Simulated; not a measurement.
# Bands by layer and vacuum level of the (111) face of fcc Ag (6-atom slab), part 2 of 3

Aim: the bands that angle-resolved photoemission would see on the (111) face of fcc Ag (6-atom slab), and the vacuum level. Spin–orbit coupling is left out of the bands unless a step names it.

What experiments report for this system:
- Work function, clean surface: 4.62 eV (UPS secondary electron cut-off; sputtered and annealed single-crystal surface; 295 K). “Impact of fluorination on interface energetics and growth of pentacene on Ag(111)”, 2020, pmc:7492695.
- Core-level shift, Ag 3d5/2 surface core-level shift magnitude, toward lower binding energy than bulk: -100 meV (core-level photoemission, earlier experiment; clean Ag(111); Literature estimate (Andersen et al.); surface component hard to discern from bulk; this paper's own fit gives 150 meV.). Quoted in “Atomic Undercoordination in Ag Islands on Ru(0001) Grown via Size-Selected Cluster Deposition: An Experimental and Theoretical High-Resolution Core-Level Photoemission Study”, 2021, pmc:8279646.
- Work function, clean Ag(111) surface: 4.48 eV (synchrotron photoelectron spectroscopy, secondary electron cut-off; sputtered and annealed single crystal in UHV). “Robust Dipolar Layers between Organic Semiconductors and Silver for Energy-Level Alignment”, 2023, arxiv:2312.08233.

DFT, PBEsol, plane-wave PAW, scalar-relativistic; PAW set soft_1.

So far, work function, upper face (eV): step 2 (relaxation) 4.54.

### 3. Layer-resolved bands, DOS and potential (continued)

A(k,E), top over k along the path and E. Zero: Fermi level.

Values in eV⁻¹, 12 rows by 16 columns, each cell a mean:
```
0.80 0.28 0.22 0.21 0.04 0.01 0.01 0.01 0.01 0.20 0.18 0.23 0.05 0.05 0.53 1.11
0.28 0.27 0.24 0.29 0.24 0.02 0.01 0.01 0.10 0.27 0.25 0.31 0.23 0.57 0.97 0.31
0.10 0.42 0.26 0.19 0.37 0.21 0.03 0.07 0.36 0.31 0.21 0.26 0.98 0.98 0.48 0.03
0.02 0.42 0.26 0.27 0.20 0.50 0.41 0.47 0.38 0.18 0.21 0.34 0.57 0.47 0.05 0.02
0.03 0.20 0.43 0.23 0.31 0.18 0.46 0.34 0.19 0.24 0.29 0.46 0.29 0.06 0.03 0.03
0.05 0.07 0.54 0.35 0.26 0.33 0.13 0.26 0.25 0.34 0.32 0.46 0.10 0.08 0.06 0.05
0.84 1.15 1.18 1.11 0.82 0.89 1.12 0.96 0.89 0.89 1.31 1.97 2.39 1.88 1.10 0.81
2.75 2.43 2.32 2.97 3.19 3.20 3.43 3.30 3.04 3.39 3.80 2.83 2.38 2.84 3.12 2.80
3.03 3.02 3.25 3.54 4.00 4.61 4.64 4.69 4.40 3.59 2.69 2.17 1.94 1.92 2.39 3.02
3.25 3.13 3.10 2.86 2.41 1.13 0.58 0.76 1.80 2.35 1.89 1.58 1.50 1.83 2.75 3.21
0.29 0.44 0.44 0.58 0.86 1.22 1.31 1.29 1.07 0.99 1.31 1.71 1.89 1.65 0.80 0.31
0.04 0.05 0.05 0.05 0.18 0.56 0.63 0.63 0.35 0.08 0.06 0.07 0.08 0.07 0.05 0.04
```
Columns: k along the path (Å⁻¹) from 0 to 3.43; rows upwards: E (eV) from -7.7 to 3.7.

A(k,E), middle over k along the path and E. Zero: Fermi level.

Ten even steps from '_' (0.0 eV⁻¹) to '@' (5.8 eV⁻¹), each cell a mean:
```
--________________________________________________________::
..______________________________________________________..::
______________________________________________________..::__
__..______________________________________________....::____
______________________________________________........______
______________________________________________........______
________________________________________________....________
______..______________________________________....__________
____________________________________________..______________
__________________________________________..________________
________..__________________..____________..________________
__________....__________..______________..__________________
==========----::::..::::::::::::..::::--==**%%%%%%**++======
::::::::::--++++----==++==++==------++%%##==--::::--==----::
++++++++++++==++****++++**++++********==--------------==++++
----==========++##%%%%**++**##@@@@%%**++----::::::--======--
========++++++++++**%%@@@@@@%%**++==------========--::--====
##****++++******--..__________..------::::::......::==++**##
----========--::----....__....------==++++====--====++==----
______________......::------::..........::--====--::..______
________________....__________....__________________________
____________________..........______________________________
```
Columns: k along the path (Å⁻¹) from 0 to 3.43; rows upwards: E (eV) from -7.7 to 3.7.

Peaks of A(k,E) at the labelled points: for each region the eleven nearest the zero at most, each over 6 % of that point's highest, and the highest may be left out; weight and spread sum the levels within three half widths or 0.3 eV, so near peaks share levels. Peaks of the spectral function, the first 40 of 91 rows:

```csv
point,weight on,E (eV),A (1/eV),weight near the peak,rms spread of levels (eV)
K,total,-5.7,13.88,6,0.105
K,total,-5.5,14.46,9,0.195
K,total,-5.22,15.25,8,0.172
K,total,-5.08,11.87,5,0.077
K,total,-4.62,14.38,4,0.053
K,total,-4.22,17.08,5,0.114
K,total,-3.74,14.38,5,0.079
K,total,-3.6,11.36,5,0.079
K,total,-3.12,11.74,6,0.092
K,total,-2.94,14.84,6,0.092
K,total,3.26,12.15,3,0.001
K,top,-5.7,3.485,1.829,0.102
K,top,-5.5,5.18,2.666,0.181
K,top,-5.22,4.609,2.848,0.182
K,top,-5.08,4.533,1.705,0.08
K,top,-4.62,3.768,0.988,0.053
K,top,-4.22,8.067,2.221,0.091
K,top,-3.72,3.361,1.482,0.075
K,top,-3.58,4.515,1.482,0.075
K,top,-3.12,4.553,2.029,0.094
K,top,-2.96,4.306,2.029,0.094
K,top,3.26,2.774,0.67,0.001
K,middle,-5.7,6.902,2.34,0.098
K,middle,-5.5,4.102,3.666,0.213
K,middle,-5.22,6.033,2.303,0.144
K,middle,-4.62,6.846,2.023,0.053
K,middle,-3.74,7.741,2.036,0.04
K,middle,-2.94,6.287,1.942,0.075
K,middle,3.26,6.599,1.659,0.001
Γ,total,-6.38,6.137,4,0.156
Γ,total,-6.16,7.494,3,0.107
Γ,total,-4.72,31.34,11,0.07
Γ,total,-4.4,19.78,9,0.114
Γ,total,-3.68,21.22,7,0.073
Γ,total,-3.3,10.52,6,0.218
Γ,total,-3,11.04,6,0.18
Γ,total,-2.86,10.58,4,0.074
Γ,total,-2.28,4.428,1,0
Γ,total,-0.44,4.101,1,0
Γ,total,0.2,4.054,1,0
```

The DOS has structure finer than the step of the table below, so its rows give means over 0.5 eV, whole bins alone (the curve runs from -9.53 to 5.67 eV). Peaks (eV: height): total -5.83: 17.3, -4.53: 22.3, -2.92: 22.3, 4.78: 3.48; Ag 4d -5.72: 15.2, -4.53: 21.6, -2.92: 21.8; Ag 5s -5.92: 2.28, -1.43: 1.20, -0.33: 1.42, 0.68: 1.79; Ag 5p* 2.17: 1.44, 3.08: 1.51, 3.77: 1.09, 4.78: 2.24.

* holds the states left over by the projection beside any projected weight of its own. The DOS by E, zero at the Fermi level; means over each step; values in states/eV/cell:

| E (eV) | total | Ag 4d | Ag 5s | Ag 5p* |
| --- | --- | --- | --- | --- |
| -8.5 | 0 | 0 | 0 | 0 |
| -8.0 | 0.0192 | 2.9e-5 | 0.0191 | 9.1e-5 |
| -7.5 | 0.257 | 0.00201 | 0.253 | 0.00177 |
| -7.0 | 0.579 | 0.0223 | 0.550 | 0.00640 |
| -6.5 | 2.40 | 1.38 | 1.000 | 0.0159 |
| -6.0 | 13.4 | 11.3 | 2.05 | 0.0681 |
| -5.5 | 14.5 | 13.3 | 1.10 | 0.115 |
| -5.0 | 14.3 | 13.6 | 0.521 | 0.119 |
| -4.5 | 20.4 | 19.6 | 0.589 | 0.156 |
| -4.0 | 17.2 | 16.5 | 0.608 | 0.162 |
| -3.5 | 18.0 | 17.4 | 0.459 | 0.110 |
| -3.0 | 19.4 | 18.9 | 0.441 | 0.0602 |
| -2.5 | 4.71 | 4.22 | 0.465 | 0.0288 |
| -2.0 | 1.44 | 0.665 | 0.723 | 0.0557 |
| -1.5 | 1.49 | 0.520 | 0.872 | 0.0957 |
| -1.0 | 1.32 | 0.371 | 0.818 | 0.127 |
| -0.5 | 1.62 | 0.351 | 1.00 | 0.268 |
| 0.0 | 1.60 | 0.276 | 0.949 | 0.375 |
| 0.5 | 1.92 | 0.244 | 1.05 | 0.628 |
| 1.0 | 1.68 | 0.187 | 0.849 | 0.644 |
| 1.5 | 1.74 | 0.137 | 0.758 | 0.844 |
| 2.0 | 2.08 | 0.142 | 0.803 | 1.14 |
| 2.5 | 1.27 | 0.0733 | 0.444 | 0.752 |
| 3.0 | 1.77 | 0.0777 | 0.516 | 1.18 |
| 3.5 | 1.08 | 0.0401 | 0.271 | 0.769 |
| 4.0 | 1.70 | 0.0884 | 0.664 | 0.945 |
| 4.5 | 2.38 | 0.0873 | 0.827 | 1.46 |
| 5.0 | 2.76 | 0.0760 | 0.951 | 1.73 |

This run's widths, added to any smearing of the DOS itself: Gaussian 0.2 eV, Lorentzian 0.05 eV. Intensity against binding energy, zero at the Fermi level; values in % of the maximum within 13 eV:

| binding energy (eV) | 21.2 eV | 60 eV | 100 eV | 1486.7 eV | 8047.8 eV |
| --- | --- | --- | --- | --- | --- |
| -1.0 | 0.105 | 0.103 | 0.111 | 0.108 | 0.164 |
| -0.5 | 0.146 | 0.142 | 0.163 | 0.155 | 0.297 |
| 0.0 | 1.24 | 1.05 | 1.86 | 1.55 | 6.99 |
| 0.5 | 2.25 | 1.92 | 3.29 | 2.89 | 12.3 |
| 1.0 | 2.36 | 2.16 | 3.38 | 2.93 | 10.8 |
| 1.5 | 3.30 | 2.96 | 4.27 | 4.02 | 12.4 |
| 2.0 | 4.43 | 4.28 | 5.36 | 4.98 | 11.9 |
| 2.5 | 16.7 | 16.6 | 17.1 | 16.9 | 19.7 |
| 3.0 | 94.6 | 95.3 | 95.2 | 94.1 | 92.8 |
| 3.5 | 88.2 | 94.2 | 92.6 | 86.1 | 85.1 |
| 4.0 | 81.8 | 86.6 | 85.5 | 80.3 | 81.1 |
| 4.5 | 99.2 | 98.7 | 98.9 | 99.2 | 99.2 |
| 5.0 | 64.0 | 60.5 | 61.7 | 65.2 | 66.7 |
| 5.5 | 62.6 | 60.5 | 62.3 | 63.6 | 69.8 |
| 6.0 | 51.6 | 40.9 | 46.0 | 56.3 | 73.1 |
| 6.5 | 5.67 | 4.22 | 5.52 | 6.79 | 15.0 |
| 7.0 | 0.754 | 0.664 | 1.24 | 1.18 | 6.17 |
| 7.5 | 0.364 | 0.331 | 0.567 | 0.565 | 2.96 |
| 8.0 | 0.222 | 0.207 | 0.230 | 0.241 | 0.428 |
| 8.5 | 0.159 | 0.150 | 0.158 | 0.165 | 0.211 |
| 9.0 | 0.121 | 0.115 | 0.120 | 0.125 | 0.153 |
| 9.5 | 0.0960 | 0.0918 | 0.0954 | 0.0987 | 0.118 |

Maxima picked by a test of local sharpness, so broad peaks and shoulders can be missing; peaks within 0.45 eV of a curve's cut are left out. Valence peaks, by row:

| photon energy (eV) | binding energy (eV) | height (% of the maximum within 13 eV) | main shell | its share (%) |
| --- | --- | --- | --- | --- |
| 21.2 | 5.7 | 68.11 | Ag 4d | 99.64 |
| 21.2 | 5.2 | 64.06 | Ag 4d | 99.73 |
| 21.2 | 4.5 | 100 | Ag 4d | 99.81 |
| 21.2 | 3.5 | 88.22 | Ag 4d | 99.84 |
| 21.2 | 2.95 | 95.98 | Ag 4d | 99.9 |
| 60 | 5.65 | 62.22 | Ag 4d | 99.74 |
| 60 | 5.25 | 62.11 | Ag 4d | 99.89 |
| 60 | 4.45 | 100 | Ag 4d | 99.94 |
| 60 | 3.45 | 94.46 | Ag 4d | 99.94 |
| 60 | 3 | 96.02 | Ag 4d | 99.95 |
| 100 | 5.7 | 65.51 | Ag 4d | 96.4 |
| 100 | 5.25 | 63.1 | Ag 4d | 98.48 |
| 100 | 4.45 | 100 | Ag 4d | 99.23 |
| 100 | 3.45 | 92.77 | Ag 4d | 99.23 |
| 100 | 3 | 95.97 | Ag 4d | 99.3 |
| 100 | 1.4 | 4.615 | Ag 4d | 67.75 |
| 1487 | 5.75 | 71.34 | Ag 4d | 97.83 |
| 1487 | 5.2 | 64.86 | Ag 4d | 99.16 |
| 1487 | 4.5 | 100 | Ag 4d | 99.47 |
| 1487 | 3.55 | 86.24 | Ag 4d | 99.5 |
| 1487 | 2.95 | 95.92 | Ag 4d | 99.57 |
| 1487 | 1.4 | 4.334 | Ag 4d | 78.82 |
| 8048 | 5.8 | 85.22 | Ag 4d | 77.41 |
| 8048 | 5.25 | 67.18 | Ag 4d | 90.13 |
| 8048 | 4.5 | 100 | Ag 4d | 93.97 |
| 8048 | 3.65 | 85.53 | Ag 4d | 94.07 |
| 8048 | 2.95 | 94.91 | Ag 4d | 95.04 |
| 8048 | 2.15 | 14.33 | Ag 5s | 61.57 |
| 8048 | 1.4 | 13.85 | Ag 5s | 75.45 |
| 8048 | 0.35 | 15.29 | Ag 5s | 82.65 |

From the Fermi level. The planar mean, electrostatic potential by z:

```csv
z (Å),"planar mean, electrostatic potential (eV)"
0.0,4.59
0.5,4.59
1.0,4.59
1.5,4.59
2.0,4.59
2.5,4.59
3.0,4.58
3.5,4.57
4.0,4.54
4.5,4.40
5.0,3.91
5.5,2.05
6.0,-5.87
6.5,-9.97
7.0,-8.96
7.5,-1.42
8.0,-0.971
8.5,-8.86
9.0,-10.2
9.5,-6.70
10.0,0.439
10.5,-4.29
11.0,-9.94
11.5,-9.69
12.0,-3.04
12.5,0.713
13.0,-6.68
13.5,-10.1
14.0,-8.70
14.5,-0.894
15.0,-1.53
15.5,-9.15
16.0,-10.1
16.5,-6.06
17.0,0.531
17.5,-4.94
18.0,-9.86
18.5,-9.38
19.0,-1.96
19.5,3.12
20.0,4.20
20.5,4.48
21.0,4.56
21.5,4.58
22.0,4.58
22.5,4.59
23.0,4.59
23.5,4.59
24.0,4.59
24.5,4.59
```

Shapes are the site's partial DOS without matrix elements, which overweights lines from ligand s bands. Intensity, Ag L-beta2 against emission energy less the core level's binding energy, zero at the Fermi level; read off at these points:

```
emission energy less the core level's binding energy (eV)  intensity, Ag L-beta2 (% of the unpolarised maximum)
                                                    -9.53                                                  8.66
                                                    -9.22                                                  9.83
                                                    -8.93                                                  11.3
                                                    -8.62                                                  13.0
                                                    -8.32                                                  15.2
                                                    -8.03                                                  18.0
                                                    -7.72                                                  21.6
                                                    -7.42                                                  26.3
                                                    -7.12                                                  32.2
                                                    -6.83                                                  39.5
                                                    -6.62                                                  45.2
                                                    -6.33                                                  54.5
                                                    -6.03                                                  64.3
                                                    -5.72                                                  73.8
                                                    -5.42                                                  82.2
                                                    -5.12                                                  89.4
                                                    -4.83                                                  94.9
                                                    -4.53                                                  98.5
                                                    -4.22                                                 100.0
                                                    -3.92                                                  99.2
                                                    -3.62                                                  95.9
                                                    -3.33                                                  90.1
                                                    -3.02                                                  82.0
                                                    -2.73                                                  72.1
                                                    -2.42                                                  61.3
                                                    -2.12                                                  50.9
                                                    -1.82                                                  41.8
                                                    -1.52                                                  34.3
                                                    -1.32                                                  30.1
                                                    -1.02                                                  25.0
                                                    -0.72                                                  21.0
                                                    -0.42                                                  17.8
                                                    -0.12                                                  15.2
                                                    -0.03                                                  14.4
                                                     0.17                                                  13.1
                                                     0.47                                                  11.3
                                                     0.78                                                  9.87
                                                     1.07                                                  8.67
                                                     1.38                                                  7.68
```

Window up to 5.7 eV. Shell moments, by row:

```csv
element,shell,occupied states an atom,centre of occupied part (eV),rms width of occupied part (eV),centre up to the window's top (eV),rms width up to the window's top (eV)
Ag,5s,1.007,-3.859,2.314,-1.204,3.87
Ag,5p*,0.1338,-2.68,2.069,2.728,2.587
Ag,4d,9.857,-4.251,1.094,-4.182,1.285
```

Recipe: projected DOS times atomic cross section and asymmetry factor (linear light, 10° from the polarisation), occupied states only, Fermi edge at 300 K, a Lorentzian width of 0.05 eV growing by 0 eV per eV of binding energy, and a resolution of 0.2 eV. Each atom is damped by exp[−depth/(λ cos θ)], θ = 60° from the normal, λ from the universal curve. Curves are cut 10 eV under the photon energy, above any shell that the free atom's threshold puts out of reach, or at the lower edge of the window: 9.6 eV at 21.2 eV, 9.6 eV at 60 eV, 9.6 eV at 100 eV, 9.6 eV at 1486.7 eV and 9.6 eV at 8047.8 eV. A star in tables and legends marks shells that hold the states left over by the projection (1.1 % of the filled ones), a stand-in for orbitals that the files don't project on. Matrix elements of the solid and inelastic losses aren't modelled, nor non-dipole terms, which matter above 3 keV.

Share of each shell in the spectrum's area (%), by photon energy:

```csv
shell,21.2 eV,60 eV,100 eV,1486.7 eV,8047.8 eV
Ag 5s,0.2,0.2,2.7,1.7,17.9
Ag 4d,99.6,99.8,97.2,98.2,81.9
```

Regions along c: top from 14.7 to 22.2 Å, middle from 10.1 to 14.7 Å.

States with weight above 0.08 nearest the zero at K of the zone, within the window kept, -7.7 to 4.0 eV (levels that the program groups as degenerate share a row):

| E (eV) | weight, total | weight, top | weight, middle |
| --- | --- | --- | --- |
| -3.76 | 1.00 | 0.02 | 0.96 |
| -3.74 | 2.00 | 0.52 | 0.96 |
| -3.58 | 2.00 | 0.94 | 0.12 |
| -3.13 | 2.00 | 0.84 | 0.33 |
| -3.02 | 1.00 | 0.42 | 0.16 |
| -2.94 | 2.00 | 0.38 | 1.24 |
| -2.91 | 1.00 | 0.39 | 0.22 |
| 3.27 | 1.00 | 0.19 | 0.63 |
| 3.27 | 2.00 | 0.48 | 1.03 |
| 3.71 | 2.00 | 0.83 | 0.34 |

States with weight above 0.08 nearest the zero at Γ of the zone, within the window kept, -7.7 to 4.0 eV (levels that the program groups as degenerate share a row):

```
E (eV)  weight, total  weight, top  weight, middle
 -3.75           1.00         0.35            0.30
 -3.68           2.00         0.81            0.39
 -3.68           2.00         0.30            1.39
 -3.54           2.00         0.77            0.46
 -3.29           2.00         0.60            0.80
 -3.00           2.00         0.93            0.14
 -2.86           2.00         0.60            0.81
 -2.27           1.00         0.33            0.35
 -0.45           1.00         0.45            0.11
  0.19           1.00         0.40            0.20
```

States with weight above 0.08 nearest the zero at M of the zone, within the window kept, -7.7 to 4.0 eV (levels that the program groups as degenerate share a row):

```
E (eV)  weight, total  weight, top  weight, middle
 -2.76           1.00         0.28            0.43
 -2.70           1.00         0.20            0.60
 -2.61           1.00         0.50            0.01
 -2.59           1.00         0.46            0.08
 -0.18           1.00         0.27            0.47
  0.42           1.00         0.36            0.28
  0.95           1.00         0.31            0.38
  1.27           1.00         0.28            0.44
  1.52           1.00         0.43            0.14
  1.61           1.00         0.36            0.28
```

The largest force component on a free atom is 0.029 eV/Å, so the atoms are at rest for these settings too. The work function differs by 0.04 eV from that of the relaxation's coarser mesh, a measure of the mesh error. At the Fermi level the DOS is 1.66 states/eV a cell.

Measured cost: 6.2 s on 8 threads of AMD EPYC 7B13 (Zen 3), shared host (SCF, states at listed k-points and DOS, PBEsol, Ag, 6 atoms, k-mesh 18×18×1, cutoff 420 eV).

[end of part 2 of 3]

[Logs are printed without paths, hosts, clocks, repeated set-up lines and the standing remarks that a program may print on its own settings, such as how far it seeks lower states.]

[Hosts, paths, dates, database ids (printed as entryN), source tags and the programs' standing remarks are cut or masked in the printed files.]

[Maps of the electrostatic potential energy from the program leave out the sawtooth potential of an applied field or a dipole correction, so their vacuum need not be flat; work functions include it.]
